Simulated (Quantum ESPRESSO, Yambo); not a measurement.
# AlAs (F-43m): G0W0 with Yambo, start to end, part 3 of 3

Aim: the G0W0 gap of AlAs (F-43m) on PBE with spin-orbit coupling, step by step.

Quantum ESPRESSO 7.5 and Yambo 5.3.0; PBE and many-body steps on it, plane waves. Known limits of the many-body steps: not at the basis limit; exchange with frozen shells missing; coarse k mesh.

So far. Step 3 (Bands along the symmetry lines): The gap is 1.337 eV, as in the run before at this level. Step 4 (Empty states on the mesh, 4×4×4 mesh, 254 bands): On this mesh the gap is 1.337 eV.

**6. Screening and self-energy, 4×4×4 mesh, 254 bands, screening to 142.9 eV**

Now the one-shot GW correction: screening in the RPA, then the self-energy of the levels asked for.

This step: G0W0 on PBE with spin-orbit coupling, plane waves, norm-conserving pseudopotentials.

Contents of gw4.in:

```
HF_and_locXC
gw0
dyson
ppa
em1d
rim_cut
RandQpts= 1000000
RandGvec= 1 RL
EXXRLvcs= 76 Ry
VXCRLvcs= 304 Ry
Chimod= "HARTREE"
% BndsRnXp
 1 | 254 |
%
NGsBlkXp= 10.5 Ry
% LongDrXp
 1 | 1 | 1 |
%
% GbndRnge
 1 | 254 |
%
DysSolver= "n"
ExtendOut
PPAPntXp= 27.21138 eV
% QPkrange
 1 | 1 | 15 | 22 |
 7 | 7 | 15 | 22 |
%
```

Launch:

```sh
OMP_NUM_THREADS=1 mpirun -n 8 yambo -F gw4.in -J gw4 -C gw4 > gw4.log
```

What it wrote:

```text
 Yambo, version 5.3.0

 [02] CORE Variables Setup
 =========================

  [... cell, symmetries and grids as in the set-up ...]

  [02.05] Energies & Occupations
  ==============================

  [X] === General ===
  [X] Electronic Temperature                        :  0.000000  0.000000 [eV K]
  [X] Bosonic    Temperature                        :  0.000000  0.000000 [eV K]
  [X] Finite Temperature mode                       : no
  [X] El. density                                   :  0.39692E+24 [cm-3]
  [X] Fermi Level                                   :  6.606433 [eV]

  [X] === Gaps and Widths ===
  [X] Conduction Band Min                           :  1.337292 [eV]
  [X] Valence Band Max                              :  0.000000 [eV]
  [X] Filled Bands                                  :  18
  [X] Empty Bands                                   :   19  254
  [X] Direct Gap                                    :  1.948443 [eV]
  [X] Direct Gap localized at k                     :  1
  [X] Indirect Gap                                  :  1.337292 [eV]
  [X] Indirect Gap between kpts                     :   1   7
  [X] Last valence band width                       :  2.913359 [eV]
  [X] 1st conduction band width                     :  2.889602 [eV]

 [03] Transferred momenta grid and indexing
 ==========================================

 IBZ Q-points                                      :   8
 BZ  Q-points                                      :   64

 K/Q-points units:
 rlu = crystal or reduced units; cc = cartesian coordinates; iku = interal k-units

 Q [1]          [rlu]:  0.000000  0.000000  0.000000
 Q [2]          [rlu]:  0.81056E-17  0.81056E-17  0.25000
 Q [3]          [rlu]: -0.16211E-16 -0.16211E-16 -0.50000
 Q [4]          [rlu]: -0.97223E-17  0.25000      0.25000
 Q [5]          [rlu]:  0.15221E-16  0.25000      0.50000
 Q [6]          [rlu]: -0.71722E-16  0.25000     -0.25000
 Q [7]          [rlu]:  0.19445E-16 -0.50000     -0.50000
 Q [8]          [rlu]:  0.250000 -0.500000 -0.250000

 [04] Coloumb potential Random Integration (RIM)
 ===============================================

  [04.01] RIM initialization
  ==========================

  * Diagonal components only detected *

  8 x (sBL volume)        :  0.101316 [a.u.]
  sBZ random points       :  1000000
  Points outside the sBZ  :   7968281
  RL volume               :  0.810531 [a.u.]
  Integrated volume       :  0.813757 [a.u.]

  [04.02] RIM integrals
  =====================

  Gamma point sphere radius             :  0.084562 [a.u.]
  Points outside the sphere             :   800476
  [Int_sBZ(q=0) 1/q^2]*(Vol_sBZ)^(-1/3) =:  7.776341
                                 should be <:  7.795600

  Summary of Coulomb integrals for non-metallic bands |Q|[au] RIM/Bare

  Q [1] 0.100000E-4 0.997530 * Q [2] 0.254334 1.068862
  Q [4] 0.293679 1.067204 * Q [6] 0.415325 1.029264
  Q [5] 0.487012 1.022872 * Q [3] 0.508667 1.020326
  Q [7] 0.587358 1.017560 * Q [8] 0.656687 1.014592

 [05] Dipoles
 ============

  [05.01] Setup: observables and procedures
  =========================================

  [WARNING] [x,Vnl] slows the Dipoles computation. To neglect it rename the ns.kb_pp file

 [06] Dynamic Dielectric Matrix (PPA)
 ====================================

 [SLK-Inversion]  Pools        :  2
 [SLK-Inversion]  BLACS grid   :  2  2

 [WR./gw4//ndb.pp]---------------------------------------------------------------
  Brillouin Zone Q/K grids (IBZ/BZ)                :    8   64    8   64
  RL vectors                                       :   4279 [WF]
  Coulomb cutoff potential                         : none
  Electronic Temperature                           :  0.000000 [K]
  Bosonic    Temperature                           :  0.000000 [K]
  PPA    diel. fun.  energies                      : Perdew, Burke & Ernzerhof(X)+Perdew, Burke & Ernzerhof(C)
  wavefunctions                                    : Perdew, Burke & Ernzerhof(X)+Perdew, Burke & Ernzerhof(C)
  Global Gauge                                     : length
  X matrix size                                    :  181
  X band range                                     :    1  254
  X e/h energy range                               : -1.000000 -1.000000 [eV]
  X Time ordering                                  : R
  X Hxc Kernel                                     : HARTREE
  X Drude frequency                                :  0.000000  0.000000
  X poles                                          :  100.0000 [o/o]
  RL vectors in the sum                            :   4279
  [r,Vnl] included                                 : yes
  Field direction                                  :  0.577350E-5  0.577350E-5  0.577350E-5
  BZ energy Double Grid                            : no
  BZ energy DbGd points                            : 0
  BZ Q point size factor                           : -1.000000
  X Optical Averaged directions                    : none

 [07] Local Exchange-Correlation + Non-Local Fock
 ================================================

 [VXC] Plane waves :  27317
 [EXS] Plane waves :   3527

 QP @ state[ 1 ] K range:  1  1
 QP @ state[ 1 ] b range:  15  22
 QP @ state[ 2 ] K range:   7   7
 QP @ state[ 2 ] b range:  15  22

 [xc] Functional : Perdew, Burke & Ernzerhof(X)+Perdew, Burke & Ernzerhof(C)
 [xc] LIBXC used to calculate xc functional
  PP Number of Atomic Species                      :  2
  NLCC RL compoments                               :  27317
  PP Number of Atomic Species                      :  2
  NLCC RL compoments                               :  27317

 [xc] E_xc :  -11.78147 [Ha]
      E_xc :  -23.56294 [Ry]

  Local XC kind (lXC) : Perdew, Burke & Ernzerhof(X)+Perdew, Burke & Ernzerhof(C)
  Non-Local XC kind (nlXC) : Hartree-Fock

  Corrections @ K [1] :  [eV]
 <15|nlXC|15> = -15.10624  0.11137E-17 <15|lXC|15> = -12.45235 -0.18882E-15
 <16|nlXC|16> = -15.10622 -0.32864E-17 <16|lXC|16> = -12.45235  0.42484E-15
 <17|nlXC|17> = -15.10612  0.16582E-16 <17|lXC|17> = -12.45235 -0.11801E-16
 <18|nlXC|18> = -15.10624  0.21042E-17 <18|lXC|18> = -12.45235 -0.94408E-16
 <19|nlXC|19> = -7.618740  0.17348E-17 <19|lXC|19> = -11.48017  0.94409E-16
 <20|nlXC|20> = -7.618740  0.19510E-18 <20|lXC|20> = -11.48017  0.94408E-16
 <21|nlXC|21> = -4.925268  0.54452E-17 <21|lXC|21> = -9.423050 -0.70807E-16
 <22|nlXC|22> = -4.925268  0.16864E-18 <22|lXC|22> = -9.423049  0.11597E-22

  Corrections @ K [7] :  [eV]
 <15|nlXC|15> = -14.64870  0.21586E-17 <15|lXC|15> = -11.26962 -0.17933E-23
 <16|nlXC|16> = -14.64870 -0.12656E-16 <16|lXC|16> = -11.26962 -0.67856E-16
 <17|nlXC|17> = -14.47563 -0.81993E-17 <17|lXC|17> = -11.17911  0.63420E-23
 <18|nlXC|18> = -14.47563 -0.72971E-17 <18|lXC|18> = -11.17911 -0.23602E-16
 <19|nlXC|19> = -4.639930  0.12553E-17 <19|lXC|19> = -8.295237  0.11801E-16
 <20|nlXC|20> = -4.639930  0.27959E-17 <20|lXC|20> = -8.295237  0.82607E-16
 <21|nlXC|21> = -5.136525  0.15185E-17 <21|lXC|21> = -8.964555 -0.23602E-16
 <22|nlXC|22> = -5.136529 -0.27599E-17 <22|lXC|22> = -8.964555 -0.47204E-16

 [08] Dyson equation: Newton solver
 ==================================

  [08.01] G0W0 (W PPA)
  ====================

  [  GW  ] Bands range     :    1  254
  [GW/PPA] G damping       :  0.100000 [eV]

  QP @ state[ 1 ] K range:  1  1
  QP @ state[ 1 ] b range:  15  22
  QP @ state[ 2 ] K range:   7   7
  QP @ state[ 2 ] b range:  15  22

   Sc/G bands                                       :    1  254
   Sc/G damping                                     :  0.100000 ev
   Sc bands terminator                              : no
   Sx RL components                                 :   3527

   QP @ state[ 1 ] K range                          :  1  1
   QP @ state[ 1 ] b range                          :  15  22
   QP @ state[ 2 ] K range                          :   7   7
   QP @ state[ 2 ] b range                          :  15  22
   GF energies kind                                 : Perdew, Burke & Ernzerhof(X)+Perdew, Burke & Ernzerhof(C)
   GF WF`s kind                                     : Perdew, Burke & Ernzerhof(X)+Perdew, Burke & Ernzerhof(C)
   Xs energies kind                                 : Perdew, Burke & Ernzerhof(X)+Perdew, Burke & Ernzerhof(C)
   Xs WF`s kind                                     : Perdew, Burke & Ernzerhof(X)+Perdew, Burke & Ernzerhof(C)

 [11] Game Over & Game summary
```

This step gave:

```
G0W0 gap on the points computed              : 2.399 eV
starting gap on the mesh                     : 1.337 eV
k of the valence top                         : 0, 0, 0
k of the conduction bottom                   : 0, -0.5, -0.5
least direct G0W0 gap on the computed points : 3.029 eV
Z at the valence top                         : 0.7885
Z at the conduction bottom                   : 0.8049
```

The gap on the mesh goes from 1.34 eV to 2.40 eV, a correction of +1.06 eV.

Limits: finite bands, cutoff and mesh; exchange with frozen shells missing; coarse k mesh. v1 is the top filled band, c1 the lowest empty one. The levels before and after the correction (eV, zero at the valence-band top of each column):

```tsv
	conduction bottom	valence top
Kohn-Sham	1.34	0.00
G0W0	2.40	0.00
```

```tsv
	level	energy (eV)
Kohn-Sham	Γ v3-v1	0.000
Kohn-Sham	Γ c1-c2	1.948
Kohn-Sham	Γ c3	4.173
Kohn-Sham	(0 -0.5 -0.5) v3	-2.335
Kohn-Sham	(0 -0.5 -0.5) v2-v1	-2.210
Kohn-Sham	(0 -0.5 -0.5) c1-c2	1.337
Kohn-Sham	(0 -0.5 -0.5) c3	2.202
G0W0	Γ v3-v1	0.000
G0W0	Γ c1-c2	3.029
G0W0	Γ c3	5.427
G0W0	(0 -0.5 -0.5) v3	-2.370
G0W0	(0 -0.5 -0.5) v2-v1	-2.237
G0W0	(0 -0.5 -0.5) c1-c2	2.399
G0W0	(0 -0.5 -0.5) c3	3.376
```

**7. Where the time went**

Times are wall times on the hardware named with each run, good to a factor of about two.

```tsv
step	time	memory (GiB)
ground state	11 s	0.78
bands along the symmetry lines	11 s	0.62
empty states on the mesh	24 s	1.0
```

**8. Summary of results**

```
PBE gap              : 1.34 eV, indirect
G0W0 gap on the mesh : 2.40 eV
GW settings          : 4×4×4 mesh, 254 bands, screening to 142.9 eV, Godby-Needs plasmon pole
known limits         : not at the basis limit; exchange with frozen shells missing; coarse k mesh
```

**Reading.** G0W0 moves the gap on the mesh from 1.34 eV to 2.40 eV (+1.06 eV), with Z of 0.79 and 0.80 at the edges. Only 2 of the mesh's irreducible points were corrected, so a valley elsewhere could overtake. The dearest step here is «screening and self-energy». Against experiment, by G0W0@PBE: the direct gap of 3.03 eV lies +0.01 eV from the measured 3.018 eV (direct, 300 K, quoted 2023). An exciton line or allowed optical edge lies below the quasiparticle gap by the binding energy; a forbidden edge can push the onset above it. The calculation has static nuclei and no excitons; a measured gap holds zero-point and thermal motion, which mostly lowers it. Bands and cutoff are finite, so the gap is not at the basis limit. The miss can reach some tenths of an eV and take either sign; the mesh is an error of its own. In the G0W0 run levels were corrected at 2 k points alone, so a gap called «on the mesh» is the least over those, and an edge elsewhere would be missed. The 4×4×4 mesh is coarse for this cell, which bears on the long-range parts of exchange and screening. The norm-conserving file of at least one element keeps a d shell over frozen s and p shells of the same row. Exchange with those shells is missing from the self-energy, an error of 0.3 to 0.9 eV in cases checked, whose sign depends on which edge lies on those atoms.

[Paths, hosts, dates, memory and timing lines, banners, echoed tables and standing remarks are left out of the program output.]

[Logs are printed without paths, hosts, clocks, repeated set-up lines and the standing remarks that a program may print on its own settings, such as how far it seeks lower states.]

[Runs of the session that timed out or met a known fault of the program may be left out.]

[Hosts, paths, dates, database ids (printed as entryN), source tags and the programs' standing remarks are cut or masked in the printed files.]
